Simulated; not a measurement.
## Charge state 0 of Ge_Al in AlN (P6_3mc)

One charge state (0) of a substitutional impurity in AlN (P6_3mc), run in a cell of 72 host atoms with 1 Al taken out and 1 Ge put in.

Method: plane-wave PAW DFT, r2SCAN; relaxation and single points of a defect supercell.

**1. The structure**

The cell holds 72 atoms: 35 Al, 36 N and 1 Ge. Cell: a = 9.320 Å, b = 9.320 Å, c = 9.956 Å, α = 90.0°, β = 90.0°, γ = 120.0°. It derives from AlN (space group P6_3mc). Nearest the centre at fractional (0.444, 0.556, 0.500): Ge34 at 0.00 Å, N11 at 1.89 Å, N43 at 1.89 Å, N35 at 1.89 Å, N40 at 1.90 Å, Al9 at 3.07 Å, Al13 at 3.07 Å, Al41 at 3.07 Å.

Coordinates:

```xyz
72
Lattice="9.3196 0.0000 0.0000 -4.6598 8.0710 0.0000 0.0000 0.0000 9.9565" Properties=species:S:1:pos:R:3 pbc="T T T"
Al    1.5533    0.8968    2.4852
Al    0.0000    1.7936    4.9743
N     1.5533    0.8968    4.3848
N     0.0000    1.7936    1.8957
Al    1.5533    0.8968    7.4634
Al    0.0000    1.7936    9.9525
N     1.5533    0.8968    9.3631
N     0.0000    1.7936    6.8739
Al    0.0000    3.5871    2.4852
Al   -1.5533    4.4839    4.9743
N     0.0000    3.5871    4.3848
N    -1.5533    4.4839    1.8957
Al    0.0000    3.5871    7.4634
Al   -1.5533    4.4839    9.9525
N     0.0000    3.5871    9.3631
N    -1.5533    4.4839    6.8739
Al   -1.5533    6.2774    2.4852
Al   -3.1065    7.1742    4.9743
N    -1.5533    6.2774    4.3848
N    -3.1065    7.1742    1.8957
Al   -1.5533    6.2774    7.4634
Al   -3.1065    7.1742    9.9525
N    -1.5533    6.2774    9.3631
N    -3.1065    7.1742    6.8739
Al    4.6598    0.8968    2.4852
Al    3.1065    1.7936    4.9743
N     4.6598    0.8968    4.3848
N     3.1065    1.7936    1.8957
Al    4.6598    0.8968    7.4634
Al    3.1065    1.7936    9.9525
N     4.6598    0.8968    9.3631
N     3.1065    1.7936    6.8739
Al    3.1065    3.5871    2.4852
Ge    1.5533    4.4839    4.9743
N     3.1065    3.5871    4.3848
N     1.5533    4.4839    1.8957
Al    3.1065    3.5871    7.4634
Al    1.5533    4.4839    9.9525
N     3.1065    3.5871    9.3631
N     1.5533    4.4839    6.8739
Al    1.5533    6.2774    2.4852
Al    0.0000    7.1742    4.9743
N     1.5533    6.2774    4.3848
N     0.0000    7.1742    1.8957
Al    1.5533    6.2774    7.4634
Al    0.0000    7.1742    9.9525
N     1.5533    6.2774    9.3631
N     0.0000    7.1742    6.8739
Al    7.7663    0.8968    2.4852
Al    6.2130    1.7936    4.9743
N     7.7663    0.8968    4.3848
N     6.2130    1.7936    1.8957
Al    7.7663    0.8968    7.4634
Al    6.2130    1.7936    9.9525
N     7.7663    0.8968    9.3631
N     6.2130    1.7936    6.8739
Al    6.2130    3.5871    2.4852
Al    4.6598    4.4839    4.9743
N     6.2130    3.5871    4.3848
N     4.6598    4.4839    1.8957
Al    6.2130    3.5871    7.4634
Al    4.6598    4.4839    9.9525
N     6.2130    3.5871    9.3631
N     4.6598    4.4839    6.8739
Al    4.6598    6.2774    2.4852
Al    3.1065    7.1742    4.9743
N     4.6598    6.2774    4.3848
N     3.1065    7.1742    1.8957
Al    4.6598    6.2774    7.4634
Al    3.1065    7.1742    9.9525
N     4.6598    6.2774    9.3631
N     3.1065    7.1742    6.8739
```

The host's dielectric constants go in as inputs: (4.49, 4.49, 4.72) for the electrons alone, (8.15, 8.15, 9.65) with the ions, computed on the host (DFPT, PBEsol, on the r2SCAN cell), and a cell off the functional's own equilibrium shifts the ionic part.

The cell's shortest repeat is 9.3 Å.

Spin is on, and the cell's moment is fixed at 1 μB.

**2. Relaxation, r2SCAN**

Random displacements of about 0.05 Å break the site symmetry at the start, so that the relaxation can reach a distorted minimum if there is one. Forces are taken at one point at (¼, ¼, ¼). The electron count is odd, so at least one spin is unpaired; this run locks the moment at 1 μB.

File q0_M1.relax/input.yaml:

```yaml
crystal:
  lattice:
    - [3.10652185, 3.0e-08, 0.0]
    - [-1.55326095, 2.69032682, 0.0]
    - [0.0, 0.0, 4.97823886]
  atoms:
    - { symbol: Al, position: [0.66666667, 0.33333333, 0.49920333] }
    - { symbol: Al, position: [0.33333333, 0.66666667, 0.99920333] }
    - { symbol: "N", position: [0.66666667, 0.33333333, 0.88079667] }
    - { symbol: "N", position: [0.33333333, 0.66666667, 0.38079667] }
  supercell: [3, 3, 2]
  defects: [{ substitution: { at: 33, symbol: Ge } }]
basis:
  ecutwfc: 500
  xc_grid: 2
hamiltonian:
  xc: r2scan
  pseudopotentials: { kind: paw, paw: { folder: soft_1 } }
kpoints:
  mp_grid: { grid: [1, 1, 1], shift: [0.25, 0.25, 0.25] }
magnetization:
  spin_polarized: true
  initial_magnetization: 1
  spin_locking: { lock_magnetization: hard }
scf:
  occupations: { method: fixed }
  max_iter: 60
output:
  forces: true
  charged_corrections: { epsilon: [4.49, 4.49, 4.72], static_epsilon: [8.15, 8.15, 9.65] }
relax:
  f_tol: 0.02
  max_steps: 80
  random_displacement: { amplitude: 0.05, seed: 6134 }
checkpoint:
  write: "../q0_M1.relax.run"
  compress: false
  write_wavefunctions: true
  write_every: 100000
```

Started as:

```
$ dft run input.yaml --threads 4 --pin off --max-ram 7536MiB --backend cpu --events-out ev --progress --plain --runs-dir out
```

Numbers of over 12 decimals in the logs are rounded to 6 here.

Output:

```text
[... repeated set-up lines and file paths are left out, and long positions are rounded to six places ...]
Warning: This run holds its total moment fixed (magnetization.spin_locking.lock_magnetization: hard) and mixes its density by anderson or broyden (scf.mixing.algorithm, typed or taken by auto). [...]
Engine: dft, aarch64-unknown-linux-gnu
Pseudopotentials: kind: paw
Pseudopotential: Al, paw, valence charge 3, recommended cutoff 500 eV (meta_gga), soft_1/Al.paw
Pseudopotential: N, paw, valence charge 5, recommended cutoff 500 eV (meta_gga), soft_1/N.paw
Pseudopotential: Ge, paw, valence charge 14, recommended cutoff 500 eV (meta_gga), soft_1/Ge.paw
Functional definition: r2SCAN
  parameter k0 = 0.174
  parameter k1 = 0.065
  parameter a1 = 4.9479
  exchange = r2scan_x(k0 = k0, k1 = k1, a1 = a1)
  correlation = r2scan_c
Crystal: 72 atoms, lattice volume = 748.907 Å³
Basis set: ecut = 500 eV, 18913 PW (Γ), exchange–correlation on 144×144×150 points (8 copies of the dense FFT grid, shifted against one another)
Bands: 222, of which v1, the nominal top of the filled ones, is band 150 counted from 1 (149 counted from 0)
Symmetry: 1 space group operations
k-points: 1
Non-local potential: Al, projectors of the file, l = 0: 2, l = 1: 2, l = 2: 1
Non-local potential: N, projectors of the file, l = 0: 2, l = 1: 2, l = 2: 1
Non-local potential: Ge, projectors of the file, l = 0: 2, l = 1: 2, l = 2: 3, l = 3: 1
PAW form: soft (Blöchl's): semilocal exchange-correlation on the pseudo side does not see the compensation charge
PAW frozen core: Al, regenerated for the run's functional (the file was generated under x = pbe(κ = 0.804, μ = 0.219515), c = pbe(β = 0.066725))
PAW frozen core: N, regenerated for the run's functional (the file was generated under x = pbe(κ = 0.804, μ = 0.219515), c = pbe(β = 0.066725))
PAW frozen core: Ge, regenerated for the run's functional (the file was generated under x = pbe(κ = 0.804, μ = 0.219515), c = pbe(β = 0.066725))
PAW one-centre angular grid: Al, 302 points (default); XC on 160 Gauss nodes
PAW one-centre angular grid: N, 302 points (default); XC on 160 Gauss nodes
PAW one-centre angular grid: Ge, 590 points (default); XC on 160 Gauss nodes
Initial density: superposition of atomic densities (chi_scale 0.1, normalization cell, long waves kept (reshape's long-wave potential 0.04 eV rms))
Starting moments: Σ|m| = 1 μB on 72 of 72 sites
Initial wavefunctions: pseudopotential atomic-orbital guess
Functional: x = r2scan, c = r2scan; τ floored in thin density (d = 2e-4 eV/Å³)
SCF iter   1: F=—  HF=-37218.323302 eV  |F-HF|=—  |Δ(HF+E_count)|=         —  Δρ=6.79e-2 (↑6.77e-2 ↓6.79e-2)  dr2=1.69e2  dr2_τ=4.88e0  dr2_m=6.99e-3  M=1.000 μB ∫|m|=1.008 μB  β_m=1.20  ethr=3.10e-3  ⟨swp⟩=4.0  Hψ=1506  notcnv=0  defer=136
preconditioner: auto → Resta (q_TF=auto, 2.341 Å⁻¹)  ε∞=3.3  [insulator: Δε(μ)=0.582 eV  Ē_g=15.263 eV  n_scr=162 (ndim 8)  ℏωp=23.1 eV  f_vac=0.000  ε∞_Penn≈3.3]
spin=Collinear: Resta preconditioning applied to the charge; magnetization (m = ρ↑ − ρ↓) channel mixes plain (no charge-response kernel on spin).
SCF iter   2: F=—  HF=-37184.517874 eV  |F-HF|=—  |Δ(HF+E_count)|=    3.38e1  Δρ=3.50e-2 (↑3.50e-2 ↓3.50e-2)  dr2=4.49e1  dr2_τ=3.79e-1  dr2_m=1.04e-2  M=1.000 μB ∫|m|=1.093 μB  β_m=1.20  ethr=3.10e-3  ⟨swp⟩=3.0  Hψ=769  notcnv=0  defer=138  κ⁻¹=1.0e0(r=1)
SCF iter   3: F=—  HF=-37180.197211 eV  |F-HF|=—  |Δ(HF+E_count)|=    4.32e0  Δρ=1.77e-2 (↑1.77e-2 ↓1.76e-2)  dr2=5.78e0  dr2_τ=5.96e-2  dr2_m=1.68e-3  M=1.000 μB ∫|m|=1.193 μB  β_m=1.20  ethr=3.10e-3  ⟨swp⟩=2.0  Hψ=761  notcnv=0  defer=138  κ⁻¹=5.9e-2(r=2)
SCF iter   4: F=—  HF=-37180.808665 eV  |F-HF|=—  |Δ(HF+E_count)|=   6.11e-1  Δρ=1.17e-2 (↑1.17e-2 ↓1.17e-2)  dr2=2.11e0  dr2_τ=2.99e-2  dr2_m=4.00e-4  M=1.000 μB ∫|m|=1.175 μB  β_m=1.20  ethr=1.93e-3  ⟨swp⟩=2.0  Hψ=390  notcnv=0  defer=140  κ⁻¹=6.2e-3(r=3)
SCF iter   5: F=—  HF=-37180.997172 eV  |F-HF|=—  |Δ(HF+E_count)|=   1.89e-1  Δρ=1.47e-3 (↑1.47e-3 ↓1.44e-3)  dr2=4.59e-2  dr2_τ=9.80e-4  dr2_m=6.27e-4  M=1.000 μB ∫|m|=1.145 μB  β_m=1.20  ethr=7.04e-4  ⟨swp⟩=2.0  Hψ=323  notcnv=0  defer=137  κ⁻¹=9.4e-5(r=4)
SCF iter   6: F=—  HF=-37180.998628 eV  |F-HF|=—  |Δ(HF+E_count)|=   1.46e-3  Δρ=7.76e-4 (↑7.76e-4 ↓7.59e-4)  dr2=1.12e-2  dr2_τ=1.97e-4  dr2_m=2.86e-4  M=1.000 μB ∫|m|=1.147 μB  β_m=1.20  ethr=1.53e-5  ⟨swp⟩=3.5  Hψ=694  notcnv=0  defer=141  κ⁻¹=5.0e-5(r=5)
SCF iter   7: F=—  HF=-37181.001492 eV  |F-HF|=—  |Δ(HF+E_count)|=   2.86e-3  Δρ=5.19e-4 (↑5.19e-4 ↓5.00e-4)  dr2=4.14e-3  dr2_τ=6.74e-5  dr2_m=5.35e-5  M=1.000 μB ∫|m|=1.149 μB  β_m=1.20  ethr=3.75e-6  ⟨swp⟩=2.5  Hψ=682  notcnv=0  defer=141  κ⁻¹=1.8e-5(r=6)
SCF iter   8: F=—  HF=-37181.001571 eV  |F-HF|=—  |Δ(HF+E_count)|=   7.93e-5  Δρ=2.92e-4 (↑2.89e-4 ↓2.92e-4)  dr2=1.35e-3  dr2_τ=1.99e-5  dr2_m=1.53e-5  M=1.000 μB ∫|m|=1.149 μB  β_m=1.20  ethr=1.38e-6  ⟨swp⟩=3.0  Hψ=618  notcnv=0  defer=141  κ⁻¹=6.6e-6(r=7)
SCF iter   9: F=—  HF=-37181.001959 eV  |F-HF|=—  |Δ(HF+E_count)|=   3.88e-4  Δρ=8.13e-5 (↑7.33e-5 ↓8.13e-5)  dr2=1.48e-4  dr2_τ=2.88e-6  dr2_m=2.88e-6  M=1.000 μB ∫|m|=1.150 μB  β_m=1.20  ethr=4.51e-7  ⟨swp⟩=2.0  Hψ=533  notcnv=0  defer=141  κ⁻¹=1.0e-6(r=8)
SCF iter  10: F=—  HF=-37181.001981 eV  |F-HF|=—  |Δ(HF+E_count)|=   2.20e-5  Δρ=3.50e-5 (↑3.50e-5 ↓3.39e-5)  dr2=2.43e-5  dr2_τ=3.84e-7  dr2_m=1.80e-7  M=1.000 μB ∫|m|=1.149 μB  β_m=1.20  ethr=4.96e-8  ⟨swp⟩=2.0  Hψ=666  notcnv=0  defer=141  κ⁻¹=5.1e-7(r=8)
SCF iter  11: F=—  HF=-37181.001971 eV  |F-HF|=—  |Δ(HF+E_count)|=   9.79e-6  Δρ=2.00e-5 (↑1.99e-5 ↓2.00e-5)  dr2=6.77e-6  dr2_τ=1.88e-7  dr2_m=1.20e-7  M=1.000 μB ∫|m|=1.149 μB  β_m=1.20  ethr=3.34e-9  ⟨swp⟩=3.5  Hψ=1051  notcnv=0  κ⁻¹=1.7e-6(r=8)
SCF iter  12: F=-37181.001967 eV  HF=-37181.001968 eV  |F-HF|=4.74e-7  |Δ(HF+E_count)|=   3.36e-6  Δρ=9.55e-6 (↑9.55e-6 ↓9.02e-6)  dr2=1.23e-6  dr2_τ=3.44e-8  dr2_m=2.90e-8  M=1.000 μB ∫|m|=1.149 μB  ethr=2.27e-9  ⟨swp⟩=3.5  Hψ=1046  notcnv=0
SCF 1 converged in 12 iterations: F = -37181.001967 eV  dr2 = 1.23e-6
  greatest PAW one-centre occupation: 0.998 electrons in one spin orbital (limit 2), on the Ge atom at site 33 (counted from 0), in its partial waves of l = 2
relax step   1: F+E_penalty+E_count = -37181.00196743 eV  Δ(F+E_penalty+E_count) = +0.000e0 eV  max|allowed force component| = 2.206e0 eV/Å  Δτ_max = 0.0000 Å  (12 SCF iters, dr2 threshold 1.00e-5 eV, accepted)
[... the SCF cycles and remarks between the steps are left out from here to the last step ...]
[...]
relax step   7: F+E_penalty+E_count = -37183.54756356 eV  Δ(F+E_penalty+E_count) = +3.091e-3 eV  max|allowed force component| = 2.715e-1 eV/Å  Δτ_max = 0.0213 Å  (8 SCF iters, dr2 threshold 6.30e-7 eV, rejected (line search))
relax step   8: F+E_penalty+E_count = -37183.55157967 eV  Δ(F+E_penalty+E_count) = -9.252e-4 eV  max|allowed force component| = 2.463e-2 eV/Å  Δτ_max = 0.0105 Å  (9 SCF iters, accepted)
relax step   9: F+E_penalty+E_count = -37183.55161834 eV  Δ(F+E_penalty+E_count) = -3.868e-5 eV  max|allowed force component| = 3.290e-2 eV/Å  Δτ_max = 0.0081 Å  (8 SCF iters, accepted)
SCF iter   1: F=—  HF=-37183.552373 eV  |F-HF|=—  |Δ(HF+E_count)|=         —  Δρ=8.16e-5 (↑8.04e-5 ↓8.16e-5)  dr2=1.96e-4  dr2_τ=2.07e-4  dr2_m=3.31e-6  M=1.000 μB ∫|m|=1.184 μB  β_m=1.20  ethr=6.69e-7  ⟨swp⟩=4.0  Hψ=855  notcnv=0  defer=141
SCF iter   2: F=—  HF=-37183.552340 eV  |F-HF|=—  |Δ(HF+E_count)|=   3.27e-5  Δρ=5.98e-5 (↑5.98e-5 ↓5.98e-5)  dr2=1.13e-4  dr2_τ=2.70e-7  dr2_m=5.12e-8  M=1.000 μB ∫|m|=1.184 μB  β_m=1.20  ethr=6.54e-8  ⟨swp⟩=2.5  Hψ=714  notcnv=0  defer=128  κ⁻¹=1.0e0(r=1)
SCF iter   3: F=—  HF=-37183.552336 eV  |F-HF|=—  |Δ(HF+E_count)|=   4.28e-6  Δρ=2.67e-5 (↑2.66e-5 ↓2.67e-5)  dr2=2.02e-5  dr2_τ=1.26e-7  dr2_m=6.33e-8  M=1.000 μB ∫|m|=1.184 μB  β_m=1.20  ethr=3.78e-8  ⟨swp⟩=2.5  Hψ=564  notcnv=0  defer=128  κ⁻¹=1.7e-1(r=2)
SCF iter   4: F=—  HF=-37183.551804 eV  |F-HF|=—  |Δ(HF+E_count)|=   5.32e-4  Δρ=1.06e-5 (↑1.02e-5 ↓1.06e-5)  dr2=1.60e-6  dr2_τ=1.61e-8  dr2_m=1.35e-8  M=1.000 μB ∫|m|=1.184 μB  β_m=1.20  ethr=6.76e-9  ⟨swp⟩=2.0  Hψ=551  notcnv=0  defer=128  κ⁻¹=2.3e-3(r=3)
SCF iter   5: F=—  HF=-37183.551804 eV  |F-HF|=—  |Δ(HF+E_count)|=   3.15e-7  Δρ=5.54e-6 (↑5.54e-6 ↓5.25e-6)  dr2=4.09e-7  dr2_τ=4.53e-9  dr2_m=8.13e-9  M=1.000 μB ∫|m|=1.184 μB  β_m=1.20  ethr=5.34e-10  ⟨swp⟩=2.5  Hψ=570  notcnv=0  defer=128  κ⁻¹=1.1e-3(r=4)
SCF iter   6: F=—  HF=-37183.551804 eV  |F-HF|=—  |Δ(HF+E_count)|=   1.27e-7  Δρ=1.84e-6 (↑1.78e-6 ↓1.84e-6)  dr2=5.17e-8  dr2_τ=7.46e-10  dr2_m=1.68e-9  M=1.000 μB ∫|m|=1.184 μB  β_m=1.20  ethr=3.34e-11  ⟨swp⟩=2.0  Hψ=1174  notcnv=0  κ⁻¹=2.0e-4(r=5)
SCF iter   7: F=-37183.551804 eV  HF=-37183.551804 eV  |F-HF|=6.82e-9  |Δ(HF+E_count)|=   2.76e-8  Δρ=6.43e-7 (↑6.28e-7 ↓6.43e-7)  dr2=5.99e-9  dr2_τ=1.03e-10  dr2_m=7.63e-11  M=1.000 μB ∫|m|=1.184 μB  ethr=1.73e-11  ⟨swp⟩=3.0  Hψ=1040  notcnv=0
SCF 10 converged in 7 iterations: F = -37183.551804 eV  dr2 = 5.99e-9
relax step  10: F+E_penalty+E_count = -37183.55180399 eV  Δ(F+E_penalty+E_count) = -1.856e-4 eV  max|allowed force component| = 3.619e-3 eV/Å  Δτ_max = 0.0031 Å  (7 SCF iters, accepted)
NSCF: frozen V_eff on 1 k-points
the band table was solved once a step of the walk had ended and its energy, with any forces and stress, was formed, with the checks that follow a solve (2371 applications of the Hamiltonian). They found nothing against the state; [...]
iter 1 solved again at ethr=2.03e-12 eV; its pass at ethr=3.10e-3 eV (dr2=6.07e-9 eV) is discarded
SCF iter   1: F=—  HF=-37183.551804 eV  |F-HF|=—  |Δ(HF+E_count)|=         —  Δρ=6.43e-7 (↑6.28e-7 ↓6.43e-7)  dr2=5.99e-9  dr2_τ=1.03e-10  dr2_m=7.62e-11  M=1.000 μB ∫|m|=1.184 μB  β_m=1.20  ethr=2.03e-12  ⟨swp⟩=2.5  Hψ=1530  notcnv=0
SCF iter   2: F=-37183.551804 eV  HF=-37183.551804 eV  |F-HF|=4.19e-9  |Δ(HF+E_count)|=   3.77e-9  Δρ=4.69e-7 (↑4.58e-7 ↓4.69e-7)  dr2=3.14e-9  dr2_τ=4.78e-11  dr2_m=5.61e-12  M=1.000 μB ∫|m|=1.184 μB  ethr=2.00e-12  ⟨swp⟩=2.0  Hψ=751  notcnv=0
SCF 11 converged in 2 iterations: F = -37183.551804 eV  dr2 = 3.14e-9
NSCF: frozen V_eff on 1 k-points
the band table was solved once a step of the walk had ended and its energy, with any forces and stress, was formed, with the checks that follow a solve (1585 applications of the Hamiltonian). They found nothing against the state; [...]
SCF converged after 2 iterations
Stability not checked: this state was not tested for a lower state beside it, because the mixer in use, unlike msr1, does not test its closes by its own steps (another_mixer; see scf.mixing.algorithm and scf.lower_state_search)
Magnetization: 1.0000 μB (150.0000 up, 149.0000 down)
Absolute magnetization: 1.1609 μB (∫|ρ↑−ρ↓|, with the PAW one-centre terms)
Spin contamination: 0.0056 ħ² per cell (⟨S²⟩ above its minimum at these occupations)
Per-site moments (μB) at R_I (Å): [(0.000254915, 0.776861), (0.000192924, 0.778958), (0.00764988, 0.777074), [... 69 left out ...]
Free energy (F): -37183.551804 eV
Harris-Foulkes:  -37183.551804 eV  (|F-HF|=4.19e-9)
Internal energy: -37183.551804 eV  (E = F + TS)
E sigma→0 (E₀):  -37183.551804 eV
Fermi energy:    10.875953 (↑ 10.875953, ↓ 6.797456) eV
--- Per-component energies (eV) ---
  E_band       = 280.400016
  E_kinetic    = 5749.834695
  E_local      = -10401.981396  (includes V_loc(G=0)·N_el)
  E_nonlocal   = 1783.359594
  E_hartree    = 4195.508390
  E_xc         = -3497.972808
  E_vxc        = -4281.867120  (∫ρ·V_xc dr)
  E_paw        = -23332.773185  (= ΣΔE_a)
  E_vpaw       = -1188.721495  (= ΣTr[D̂ρ^β])
  E_aug_tail   = 0.000379  (compensation charges beyond the density's cutoff)
  E_vtau       = 228.758815  (kinetic-family band-sum trace: ∫τ·v_τ [+ j·A + Jᵃ·Aᵃ] dr)
  E_ewald      = -11675.273595
  E_core_change = -4.253877  (= ΣΔE_core)
  E_smearing   = -0.000000  (= −TS)
  E_closure    = -0.000000  (closes the sum)
  Σ components = -37183.551804   (vs F -37183.551804, Δ=0.00e0)
--- Forces (eV/Å), atoms counted from 1 ---
  atom   1  Al    -0.00101720    -0.00027661     0.00075677
  atom   2  Al     0.00359012     0.00182266     0.00064559
  [... 6 atoms left out ...]
  atom   9  Al    -0.00015197    -0.00029609     0.00144272
  [... 1 atom left out ...]
  atom  11  N     -0.00052806     0.00181253    -0.00129805
  [... 1 atom left out ...]
  atom  13  Al    -0.00019584    -0.00164867     0.00108553
  [... 19 atoms left out ...]
  atom  33  Al     0.00060619     0.00111394     0.00160160
  atom  34  Ge    -0.00135148    -0.00166358    -0.00024271
  atom  35  N      0.00287261    -0.00105234    -0.00165406
  [... 4 atoms left out ...]
  atom  40  N     -0.00179673     0.00076429    -0.00104489
  atom  41  Al     0.00016972    -0.00122244     0.00098372
  [... 1 atom left out ...]
  atom  43  N     -0.00318855    -0.00107132    -0.00069723
  [... 1 atom left out ...]
  atom  45  Al     0.00131198     0.00128039     0.00202410
  [... 27 atoms left out ...]
  max |Σ_I F_I| component: 5.99e-3 eV/Å
--- Band table (eV) ---
  k-point 0 ↑: bands = ["-16.4500", "-16.4473", "-16.4199", "-16.3594", [... 214 left out ...] "17.8798", "17.9132", "18.0172", "18.1341"]
  k-point 0 ↓: bands = ["-16.4065", "-16.4031", "-16.3018", "-16.2702", [... 214 left out ...] "17.8962", "17.9404", "18.0645", "18.2023"]
--- Relaxed structure (10 steps of the walk, 9 accepted, 0 SCFs on fresh bases) ---
  F+E_penalty+E_count = -37183.55180399 eV   max|allowed force component| = 3.619e-3 eV/Å
  atoms:
    - { symbol: Al, position: [0.223077, 0.111912, 0.249361] }
    - { symbol: Al, position: [0.112462, 0.223575, 0.500106] }
    [... 6 atoms left out ...]
    - { symbol: Al, position: [0.219457, 0.444128, 0.243417] }
    [... 1 atom left out ...]
    - { symbol: N, position: [0.206236, 0.441808, 0.430793] }
    [... 1 atom left out ...]
    - { symbol: Al, position: [0.222000, 0.445701, 0.753629] }
    [... 19 atoms left out ...]
    - { symbol: Al, position: [0.558870, 0.444326, 0.243670] }
    - { symbol: Ge, position: [0.433212, 0.533154, 0.506223] }
    - { symbol: N, position: [0.568909, 0.442680, 0.431241] }
    [... 4 atoms left out ...]
    - { symbol: N, position: [0.448809, 0.562421, 0.707623] }
    - { symbol: Al, position: [0.554080, 0.773865, 0.250404] }
    [... 1 atom left out ...]
    - { symbol: N, position: [0.550090, 0.766409, 0.443801] }
    [... 1 atom left out ...]
    - { symbol: Al, position: [0.559531, 0.784640, 0.755225] }
    [... 27 atoms left out ...]
```

It took 4.9 min on 4 threads of Arm Neoverse V1, shared host; peak memory 2.7 GiB; 19 min of CPU time.

The steps of the relaxation:

| step | energy less that of the first step (eV) | largest force component (eV/Å) |
| --- | --- | --- |
| 1 | 0.0000 | 2.2060 |
| 2 | -1.6481 | 1.7158 |
| 3 | -2.3608 | 1.2945 |
| 4 | -2.5215 | 0.3493 |
| 5 | -2.5463 | 0.1335 |
| 6 | -2.5487 | 0.0657 |
| 7 | -2.5456 | 0.2715 |
| 8 | -2.5496 | 0.0246 |
| 9 | -2.5497 | 0.0329 |
| 10 | -2.5498 | 0.0036 |

Relaxation step 7 was tried and not accepted.

The atoms that moved most (Å, from the sites as typed, ahead of the random displacement, the mean shift of all atoms taken out):

| atom | dx | dy | dz | length |
| --- | --- | --- | --- | --- |
| Ge34 | -0.004 | -0.183 | 0.060 | 0.193 |
| N11 | -0.141 | -0.024 | -0.102 | 0.175 |
| N40 | 0.005 | 0.053 | 0.166 | 0.174 |
| N35 | 0.129 | -0.017 | -0.097 | 0.162 |
| N43 | -0.002 | -0.094 | 0.028 | 0.099 |
| Al9 | -0.028 | -0.005 | -0.067 | 0.073 |
| Al45 | 0.001 | 0.053 | 0.050 | 0.073 |
| Al33 | 0.027 | -0.004 | -0.065 | 0.071 |

The largest force component ends at 0.0036 eV/Å, within the tolerance of 0.02 eV/Å. The energy fell by 2.55 eV, counted from the randomly displaced start.

Neighbours of Ge34 at the end:

| atom | distance (Å) |
| --- | --- |
| N43 | 1.983 |
| N35 | 1.983 |
| N11 | 1.991 |
| N40 | 2.019 |
| Al2 | 2.939 |
| Al26 | 2.942 |
| Al13 | 3.000 |
| Al37 | 3.007 |

(Part 1 of 2 ends here.)

[Logs are printed without paths, hosts, clocks, repeated set-up lines and the standing remarks that a program may print on its own settings, such as how far it seeks lower states.]

[Hosts, paths, dates, database ids (printed as entryN), source tags and the programs' standing remarks are cut or masked in the printed files.]

[A defect's name tells the site on which it was built; relaxed atoms can leave that site.]

[For some hosts the program warned that the k-mesh of the response run may be too coarse for force constants and the static dielectric constant; such warnings are not shown here.]
